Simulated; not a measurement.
**Al_i (8-fold void) in Al2O3 (R-3c): charge-transition levels and formation energies**

Aim: at which Fermi levels does Al_i (8-fold void) in Al2O3 (R-3c) change its charge? The model is a cell of 80 host atoms with 1 Al put in.

Method: place-levels on PBEsol runs: charge-transition levels and formation energies with image-charge correction and potential alignment at the atomic sites.

**What experiment says.**

“Multi-petahertz electron interference in Cr:Al2O3 solid-state material” (2018, pmc:5906618) quotes from earlier work for Al2O3, alpha (corundum) (high-purity reference sample): band gap (optical band gap of host from absorption) 8.7 eV [literature value quoted for a high-purity sample; optical absorption edge, temperature …].

### 1. Starting point

The cell holds 81 atoms: 33 Al and 48 O. Its edges and angles: a = 10.280 Å, b = 10.280 Å, c = 10.280 Å, α = 55.3°, β = 55.3°, γ = 55.3°. It derives from Al2O3 (space group R-3c). Nearest the centre at fractional (0.495, 0.496, 0.009): Al81 at 0.00 Å, Al63 at 1.93 Å, Al12 at 1.93 Å, O47 at 1.93 Å, O10 at 1.93 Å, O59 at 1.98 Å, O28 at 1.99 Å, O75 at 2.04 Å.

Coordinates:

```xyz
81
Lattice="4.7739 2.7562 8.6765 -4.7739 2.7562 8.6765 0.0000 -5.5124 8.6765" Properties=species:S:1:pos:R:3 pbc="T T T"
Al    0.0000    0.0000    8.4326
Al    0.0000    0.0000   11.0896
Al    0.0000    0.0000    1.9252
Al    0.0000    0.0000    4.5822
O     0.9268   -1.3781    5.4228
O     1.6569    0.1136    7.5920
O    -1.6569   -0.1136    5.4228
O     0.7301    1.4917    5.4228
O    -0.7301   -1.4917    7.5920
O    -0.9268    1.3781    7.5920
Al    0.0000   -2.7562   12.7708
Al    0.0000   -2.7562   15.4279
Al    0.0000   -2.7562    6.2634
Al    0.0000   -2.7562    8.9205
O     0.9268   -4.1343    9.7611
O     1.6569   -2.6426   11.9302
O    -1.6569   -2.8698    9.7611
O     0.7301   -1.2645    9.7611
O    -0.7301   -4.2479   11.9302
O    -0.9268   -1.3781   11.9302
Al   -2.3869    1.3781   12.7708
Al   -2.3869    1.3781   15.4279
Al   -2.3869    1.3781    6.2634
Al   -2.3869    1.3781    8.9205
O    -1.4601    0.0000    9.7611
O    -0.7301    1.4917   11.9302
O    -4.0438    1.2645    9.7611
O    -1.6569    2.8698    9.7611
O    -3.1170   -0.1136   11.9302
O    -3.3137    2.7562   11.9302
Al   -2.3869   -1.3781   17.1091
Al   -2.3869   -1.3781   19.7662
Al   -2.3869   -1.3781   10.6017
Al   -2.3869   -1.3781   13.2588
O    -1.4601   -2.7562   14.0994
O    -0.7301   -1.2645   16.2685
O    -4.0438   -1.4917   14.0994
O    -1.6569    0.1136   14.0994
O    -3.1170   -2.8698   16.2685
O    -3.3137    0.0000   16.2685
Al    2.3869    1.3781   12.7708
Al    2.3869    1.3781   15.4279
Al    2.3869    1.3781    6.2634
Al    2.3869    1.3781    8.9205
O     3.3137    0.0000    9.7611
O     4.0438    1.4917   11.9302
O     0.7301    1.2645    9.7611
O     3.1170    2.8698    9.7611
O     1.6569   -0.1136   11.9302
O     1.4601    2.7562   11.9302
Al    2.3869   -1.3781   17.1091
Al    2.3869   -1.3781   19.7662
Al    2.3869   -1.3781   10.6017
Al    2.3869   -1.3781   13.2588
O     3.3137   -2.7562   14.0994
O     4.0438   -1.2645   16.2685
O     0.7301   -1.4917   14.0994
O     3.1170    0.1136   14.0994
O     1.6569   -2.8698   16.2685
O     1.4601    0.0000   16.2685
Al    0.0000    2.7562   17.1091
Al    0.0000    2.7562   19.7662
Al    0.0000    2.7562   10.6017
Al    0.0000    2.7562   13.2588
O     0.9268    1.3781   14.0994
O     1.6569    2.8698   16.2685
O    -1.6569    2.6426   14.0994
O     0.7301    4.2479   14.0994
O    -0.7301    1.2645   16.2685
O    -0.9268    4.1343   16.2685
Al    0.0000    0.0000   21.4474
Al    0.0000    0.0000   24.1045
Al    0.0000    0.0000   14.9400
Al    0.0000    0.0000   17.5970
O     0.9268   -1.3781   18.4376
O     1.6569    0.1136   20.6068
O    -1.6569   -0.1136   18.4376
O     0.7301    1.4917   18.4376
O    -0.7301   -1.4917   20.6068
O    -0.9268    1.3781   20.6068
Al   -0.0052    2.6798    8.6765
```

Known beforehand: the electronic dielectric constant, (3.30, 3.30, 3.26), and the static one, (9.72, 9.72, 11.81), computed on the host (DFPT, PBEsol).

The cell's shortest repeat is 9.5 Å.

### 2. What was run first

A transition level is the Fermi level at which two charge states cost the same, so each charge needs its own total energy, at its own relaxed structure.

Each atom starts 0.05 Å or so off its site in a random direction. Forces are taken at one point at (¼, ¼, ¼). The cell holds 1 electron fewer than the neutral one, with a uniform background that keeps it neutral on the whole.

The sampling was tested on the host first: at the k-points planned (1x1x1 shifted 0.25 0.25 0.25) its energy lies 0.004 eV an atom from the dense-mesh value, under the bound of 0.02 eV set for this test; that bounds the host's error, not the defect's.

One state's input; the others differ in charge, spin, start and seed, and in occupations where the table says so.

qp1.relax/input.yaml

```yaml
crystal:
  lattice:
    - [2.38693371, 1.37809682, 4.33826903]
    - [-2.38693371, 1.37809682, 4.33826903]
    - [0.0, -2.75619364, 4.33826903]
  atoms:
    - { symbol: Al, position: [0.64792089, 0.64792089, 0.64792089] }
    - { symbol: Al, position: [0.85207911, 0.85207911, 0.85207911] }
    - { symbol: Al, position: [0.14792089, 0.14792089, 0.14792089] }
    - { symbol: Al, position: [0.35207911, 0.35207911, 0.35207911] }
    - { symbol: O, position: [0.44414023, 0.05585977, 0.75] }
    - { symbol: O, position: [0.94414023, 0.25, 0.55585977] }
    - { symbol: O, position: [0.05585977, 0.75, 0.44414023] }
    - { symbol: O, position: [0.75, 0.44414023, 0.05585977] }
    - { symbol: O, position: [0.25, 0.55585977, 0.94414023] }
    - { symbol: O, position: [0.55585977, 0.94414023, 0.25] }
  supercell: [2, 2, 2]
  defects:
    - { interstitial: { symbol: Al, position: [0.494839, 0.495925, 0.009237] } }
total_charge: 1
basis:
  ecutwfc: 420
  xc_grid: 2
hamiltonian:
  xc: pbesol
kpoints:
  mp_grid: { grid: [1, 1, 1], shift: [0.25, 0.25, 0.25] }
scf:
  occupations: { method: fixed }
  max_iter: 60
output:
  forces: true
  charged_corrections: { epsilon: [3.3, 3.3, 3.26], static_epsilon: [9.72, 9.72, 11.81] }
relax:
  f_tol: 0.02
  max_steps: 80
  random_displacement: { amplitude: 0.05, seed: 5294 }
checkpoint:
  write: "../qp1.relax.run"
  compress: false
  write_wavefunctions: true
  write_every: 100000
```

Started as:

```sh
> dft run input.yaml --threads 8 --pin off --max-ram 22609MiB --backend cpu --events-out ev --progress --plain --runs-dir out
```

Defect states can disperse in a cell of this size, so the energy is taken again at a 2×2×2 shifted mesh, on the relaxed structure.

The run of this state that the levels use, under PBEsol:

qp1.point/input.yaml

```yaml
crystal:
  checkpoint: "../qp1.relax.run"
  host: checkpoint
total_charge: 1
basis:
  ecutwfc: 420
  xc_grid: 2
hamiltonian:
  xc: pbesol
kpoints:
  mp_grid: { grid: [2, 2, 2], shift: [0.5, 0.5, 0.5] }
scf:
  occupations: { method: fermi_dirac, width: 0.01 }
  max_iter: 60
output:
  forces: true
  eigenvalues: true
  charged_corrections:
    epsilon: [3.3, 3.3, 3.26]
    static_epsilon: [9.72, 9.72, 11.81]
    defect_position: [0.494839, 0.495925, 0.009237]
  eigenstates: { localisation: true }
  populations: true
  band_densities: [{ bands: [v1, v1] }, { bands: [c1, c1] }]
  write_density: true
  write_potential: true
  volumetric_format: npy
checkpoint:
  read: "../qp1.relax.run"
  write: "../qp1.point.run"
  compress: false
  write_wavefunctions: false
  write_every: 100000
```

Relaxations under PBEsol at one point at (¼, ¼, ¼); times on 8 threads of Arm Neoverse V2, shared host:

| charge | moment (μB) | occupations | outcome | steps | largest displacement against the far atoms (Å) | time |
| --- | --- | --- | --- | --- | --- | --- |
| 0 | 1 | fixed | converged | 15 | 0.47 | 2.7 min |
| +1 | 0 | fixed | converged | 7 | 0.40 | 39 s |
| +2 | 1 | fixed | converged | 6 | 0.40 | 56 s |
| +3 | 0 | fixed | converged | 5 | 0.39 | 25 s |

Single points under PBEsol at a 2×2×2 shifted mesh; times on 8 threads of Arm Neoverse V2, shared host:

| charge | moment (μB) | occupations | outcome | time |
| --- | --- | --- | --- | --- |
| 0 | 1 | fermi-dirac | converged | 87 s |
| +1 | 0 | fermi-dirac | converged | 42 s |
| +2 | 1 | fermi-dirac | converged | 86 s |
| +3 | 0 | fermi-dirac | converged | 39 s |

Distances (Å) from Al81 to the nearest atoms after relaxation with PBEsol:

| charge | moment (μB) | 1. | 2. | 3. | 4. | 5. | 6. |
| --- | --- | --- | --- | --- | --- | --- | --- |
| 0 | 1 | O 1.94 | O 1.95 | O 1.96 | O 2.12 | O 2.14 | O 2.16 |
| +1 | 0 | O 1.87 | O 1.87 | O 1.87 | O 1.87 | O 1.88 | O 1.88 |
| +2 | 1 | O 1.87 | O 1.87 | O 1.87 | O 1.87 | O 1.87 | O 1.87 |
| +3 | 0 | O 1.87 | O 1.87 | O 1.87 | O 1.87 | O 1.87 | O 1.87 |

### 3. Placing the levels, PBEsol

A charged cell interacts with its images and the background, and its potential has another zero than the host's. place-levels removes the first by a point-charge model, screened by the static dielectric constant since the ions have relaxed around the charge, and the second by comparing potentials at atoms far from the defect.

The host is a run of the defect-free crystal in the same cutoffs, grids and k-points, so that basis and sampling errors cancel in part in the differences. The host is run in a cell of 10 atoms on a matching mesh. Its band edges are searched through the zone by a band path, so the gap is smaller than, or equal to, that on the mesh. Chemical potentials are energies per atom of Al (fcc), run with the same functional and cutoff.

levels.point.yaml

```yaml
host:
  run: host.point.run
states: [q0_M1.point.run, qp1.point.run, qp2_M1.point.run, qp3.point.run]
geometry_from:
  q0_M1.point.run: q0_M1.relax.run
  qp1.point.run: qp1.relax.run
  qp2_M1.point.run: qp2_M1.relax.run
  qp3.point.run: qp3.relax.run
  host.point.run: host.relax.run
chemical_potentials:
  Al:
    energy: -524.553864
    dataset: <sha256 of the dataset>
epsilon: [3.3, 3.3, 3.26]
static_epsilon: [9.72, 9.72, 11.81]
vertical:
  - { from: qp1.point.run, to: qp1.point_neutral.run }
  - { from: qp2_M1.point.run, to: qp2_M1.point_neutral.run }
  - { from: qp3.point.run, to: qp3.point_neutral.run }
```

Started as:

```sh
> dft place-levels levels.point.yaml -- --threads 8 --pin off --max-ram 22609MiB
```

Numbers of over 12 decimals in the logs are rounded to 6 here.

Log:

```text
[... repeated set-up lines and file paths are left out, and long positions are rounded to six places ...]
(+3/+2) 5.856 eV above the valence edge, 0.174 eV under the conduction edge; not on the lower envelope
(+2/+1) 6.044 eV above the valence edge (+6.195 eV without the band-filling correction), in the conduction band; not on the lower envelope
(+1/0) 5.495 eV above the valence edge (+5.345 eV without the band-filling correction), 0.534 eV under the conduction edge; not on the lower envelope
(+3/0) 5.799 eV above the valence edge, 0.231 eV under the conduction edge: charges between them are lowest nowhere
formation energy of charge +3: -5.688 eV with the Fermi level at the valence edge
formation energy of charge +2: +0.168 eV with the Fermi level at the valence edge
formation energy of charge +1: +6.213 eV with the Fermi level at the valence edge
formation energy of charge 0: +11.708 eV with the Fermi level at the valence edge
vertical +1 to 0: no energy, since no alignment is typed
  the change from vertical[0].from (qp1.point.run) to vertical[0].to (qp1.point_neutral.run): by its potential at epsilon [3.3, 3.3, 3.26] it stands at 0.500 0.500 1.000, with an rms radius of about 6.5 Å (3.7 3.7 3.8 Å across the planes of the cell's [...]
vertical +2 to 0: no energy, since no alignment is typed
  the change from vertical[1].from (qp2_M1.point.run) to vertical[1].to (qp2_M1.point_neutral.run): by its potential at epsilon [3.3, 3.3, 3.26] it stands at 0.500 0.500 1.000, with an rms radius of about 5.4 Å (3.1 3.1 3.1 Å across the planes of the cell's [...]
vertical +3 to 0: no energy, since no alignment is typed
  the change from vertical[2].from (qp3.point.run) to vertical[2].to (qp3.point_neutral.run): by its potential at epsilon [3.3, 3.3, 3.26] it stands at 0.500 0.500 1.000, with an rms radius of about 5.1 Å (2.9 2.9 2.9 Å across the planes of the cell's [...]
  edges by pbesol, gap 6.030 eV; the host is sampled to repeats of 19.10 Å
  the defect's cells are sampled to repeats of 19.10 Å, like sampling
  charge +3: -44383.6469 eV with its correction of +2.559 eV, at epsilon [9.72, 9.72, 11.81], aligned at sites: +0.1708 eV, mean over 28 atomic sites at or beyond 4.77 Å from the defect at [0.4948, 0.4959, 0.0092], with +0.000000 for the charge's moments and [...]
  charge +2: -44370.2506 eV with its correction of +1.378 eV, at epsilon [9.72, 9.72, 11.81], aligned at sites: +0.2343 eV, mean over 28 atomic sites at or beyond 4.77 Å from the defect at [0.4948, 0.4959, 0.0092], with +0.000000 for the charge's moments and [...]
  charge +1: -44356.5152 eV with its correction of +0.532 eV, at epsilon [9.72, 9.72, 11.81], aligned at sites: +0.3043 eV, mean over 28 atomic sites at or beyond 4.77 Å from the defect at [0.4948, 0.4959, 0.0092], with +0.000000 for the charge's moments and [...]
  charge 0: +0.000 eV for its dipole among its images, +0.000 omitted
  of states[3] (qp3.point.run): it parts from the run at its places by a charge that spreads by about 2.9 Å along one vector (1.4 Å or more is wide), by its potential at epsilon [3.3, 3.3, 3.26], taken for that of held ions (one typed too small widens it), [...]
  of states[2] (qp2_M1.point.run): it parts from the run at its places by a charge that spreads by about 3.1 Å along one vector (1.4 Å or more is wide), by its potential at epsilon [3.3, 3.3, 3.26], taken for that of held ions (one typed too small widens it), [...]
  of states[1] (qp1.point.run): it parts from the run at its places by a charge that spreads by about 3.8 Å along one vector (1.4 Å or more is wide), by its potential at epsilon [3.3, 3.3, 3.26], taken for that of held ions (one typed too small widens it), [...]
  of states[0] (q0_M1.point.run): its alignment with the host at atomic sites is doubtful: the mean over the far sites moves by -0.0681 eV from their farther parts to their nearer, more than 0.05 eV. [...]
  of vertical[0].from (qp1.point.run): its displacements don't fall off away from the defect: farther atoms stand 0.029 Å off the host's places. [...]
  of vertical[0].to (qp1.point_neutral.run): its displacements don't fall off away from the defect: farther atoms stand 0.029 Å off the host's places. [...]
  of vertical[1].from (qp2_M1.point.run): its displacements don't fall off away from the defect: farther atoms stand 0.03 Å off the host's places. [...]
  of vertical[1].to (qp2_M1.point_neutral.run): its displacements don't fall off away from the defect: farther atoms stand 0.03 Å off the host's places. [...]
  of vertical[2].from (qp3.point.run): its displacements don't fall off away from the defect: farther atoms stand 0.031 Å off the host's places. [...]
  of vertical[2].to (qp3.point_neutral.run): its displacements don't fall off away from the defect: farther atoms stand 0.031 Å off the host's places. [...]
```

Run time: 0.43 s. Hardware: 8 threads of Arm Neoverse V2, shared host.

Levels between the charges placed, in eV above the valence top:

|  | gap (eV) | (+3/+2) | (+2/+1) | (+1/0) |
| --- | --- | --- | --- | --- |
| PBEsol | 6.03 | 5.86 | 6.04 | 5.50 |

Corrections by state:

| charge | moment (μB) | image terms and alignment (eV) | band filling (eV) | ε used | over the lowest of its charge, as the program ranks them, band filling apart (eV) |
| --- | --- | --- | --- | --- | --- |
| +3 | 0.0 | 2.559 | - | principal values (9.72, 9.72, 11.81) | 0.000 |
| +2 | 1.0 | 1.378 | - | principal values (9.72, 9.72, 11.81) | 0.000 |
| +1 | 0.0 | 0.532 | -0.151 | principal values (9.72, 9.72, 11.81) | 0.000 |
| 0 | 1.0 | 0.000 | - | - | 0.000 |

The charged structures listed were also run neutral, and place-levels reads from each pair, by the potential or the spins, how wide the charge is by which they differ; that can be the carrier of either run.

| charge | rms radius (Å) | spread where it is widest against the cell (Å) | wide from (Å) | reading |
| --- | --- | --- | --- | --- |
| +3 | 5.1 | 2.94 | 1.36 | wide |
| +2 | 5.4 | 3.11 | 1.36 | wide |
| +1 | 6.5 | 3.75 | 1.36 | wide |

The neutral runs of these pairs need not share the spin of the lowest neutral state, and very wide values only mean spread over the cell.

From the program's caveats on the states, each cut to its opening words:

- charge +3: it parts from the run at its places by a charge that spreads by about 2.9 Å along one vector (1.4 Å or more is wide), by its potential at epsilon [3.3, 3.3, [...]
- charge +3: its displacements don't fall off away from the defect: farther atoms stand 0.031 Å off the host's places
- charge +2 (1 μB): it parts from the run at its places by a charge that spreads by about 3.1 Å along one vector (1.4 Å or more is wide), by its potential at epsilon [3.3, 3.3, [...]
- charge +2 (1 μB): its displacements don't fall off away from the defect: farther atoms stand 0.03 Å off the host's places
- charge +2 (1 μB): its moments are held at its close (magnetization.spin_locking), by a field of 0.418 eV a Bohr magneton, and its energy and levels are of the state that this [...]
- charge +1: it parts from the run at its places by a charge that spreads by about 3.8 Å along one vector (1.4 Å or more is wide), by its potential at epsilon [3.3, 3.3, [...]
- charge +1: a band-filling correction moves a carrier to the host's band edge, which changes its energy by -0.151 eV
- charge +1: its displacements don't fall off away from the defect: farther atoms stand 0.029 Å off the host's places
- charge 0 (1 μB): its alignment with the host at atomic sites is doubtful: the mean over the far sites moves by -0.0681 eV from their farther parts to their nearer, more than [...]
- charge 0 (1 μB): its displacements don't fall off away from the defect: farther atoms stand 0.024 Å off the host's places
- charge 0 (1 μB): its moments are held at its close (magnetization.spin_locking), by a field of 0.365 eV a Bohr magneton, and its energy and levels are of the state that this [...]

The host's formation energy from the elements is -3.094 eV per atom; it sets how far the chemical potentials can move.

Limit set by the element alone; other compounds of these elements are not counted. Chemical potentials from the elements' reference states: Al 0.00 eV, O -5.16 eV. Formation energy by charge state (Al-rich; gap 6.03 eV):

| charge | at valence top (eV) | at conduction bottom (eV) | correction included (eV) |
| --- | --- | --- | --- |
| +3 | -5.69 | 12.40 | 2.56 |
| +2 | 0.17 | 12.23 | 1.38 |
| +1 | 6.21 | 12.24 | 0.38 |
| 0 | 11.71 | 11.71 | 0.00 |

(Fermi level (eV), lowest formation energy (eV)): (0.00, -5.69), (0.55, -4.04), (1.10, -2.40), (1.64, -0.76), (2.19, 0.88), (2.74, 2.53), (3.29, 4.19), (3.84, 5.83), (4.39, 7.47), (4.93, 9.12), (5.48, 10.76), (6.03, 11.71)

[end of part 1 of 2]

[Logs are printed without paths, hosts, clocks, repeated set-up lines and the standing remarks that a program may print on its own settings, such as how far it seeks lower states.]

[Hosts, paths, dates, database ids (printed as entryN), source tags and the programs' standing remarks are cut or masked in the printed files.]

[Where a table of states has a column of steps, it counts the stored structures, which are thinned; the runs took as many ionic steps or more.]

[A defect's name tells the site on which it was built; relaxed atoms can leave that site.]

[For some hosts the program warned that the k-mesh of the response run may be too coarse for force constants and the static dielectric constant; such warnings are not shown here.]
